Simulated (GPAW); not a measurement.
Computed results, one entry a study.

### BeTe (P6_3mc): G0W0 with GPAW, start to end

It takes space group P6_3mc (No. 186, hexagonal). Conventional cell: a = 3.997 Å, b = 3.997 Å, c = 6.587 Å, α = 90.00°, β = 90.00°, γ = 120.00°. Nearest to Be lie 4 Te at 2.45 to 2.46 Å. Nearest to Te lie 4 Be at 2.45 to 2.46 Å. Farther neighbours and most contacts between anions are not listed.

| Item | Value |
| --- | --- |
| method | DFT, LDA, plane waves, PAW (and 1 further level or step) |
| program | GPAW 26.7.0 |
| settings of one run | cutoff 600 eV, GPAW PAW setups 1.2.1 data release, 3×3×2 k-mesh, nbands 428 |
| cost | 3 runs, 68 s in all on 4 MPI ranks of Intel Xeon Platinum 8488C (Sapphire Rapids), shared host (the runs of this entry) |
| notes | The cell and positions are those that the Materials Project relaxed with its own functionals (PBE, PBE+U or r2SCAN), kept fixed. This is not the form that BeTe usually takes at ambient conditions. Limits: no spin-orbit coupling. Only 2 of the mesh’s irreducible points were corrected, so a valley elsewhere could overtake. Bands and cutoff are finite, so the gap is not at the basis limit. The miss can reach some tenths of an eV and take either sign; the mesh is an error of its own. The 3×3×2 mesh is coarse for this cell, which bears on the long-range parts of exchange and screening. |
| LDA gap | 2.20 eV, indirect |
| G0W0 gap on the mesh | 2.92 eV |
| G0W0 gap over the zone (rigid shift) | 2.80 eV |
| GW settings | 3×3×2 mesh, 194 bands, screening to 96 eV, Godby-Needs plasmon pole |
| known limits | not at the basis limit; no spin-orbit coupling; coarse k mesh |

G0W0 moves the gap on the mesh from 2.31 eV to 2.92 eV (+0.61 eV), with Z of 0.80 and 0.81 at the edges. The mesh misses the band edges by 0.11 eV in all; a rigid shift gives 2.80 eV for the zone.

[Runs of the session that timed out or met a known fault of the program may be left out.]

[Hosts, paths, dates, database ids (printed as entryN), source tags and the programs' standing remarks are cut or masked in the printed files.]
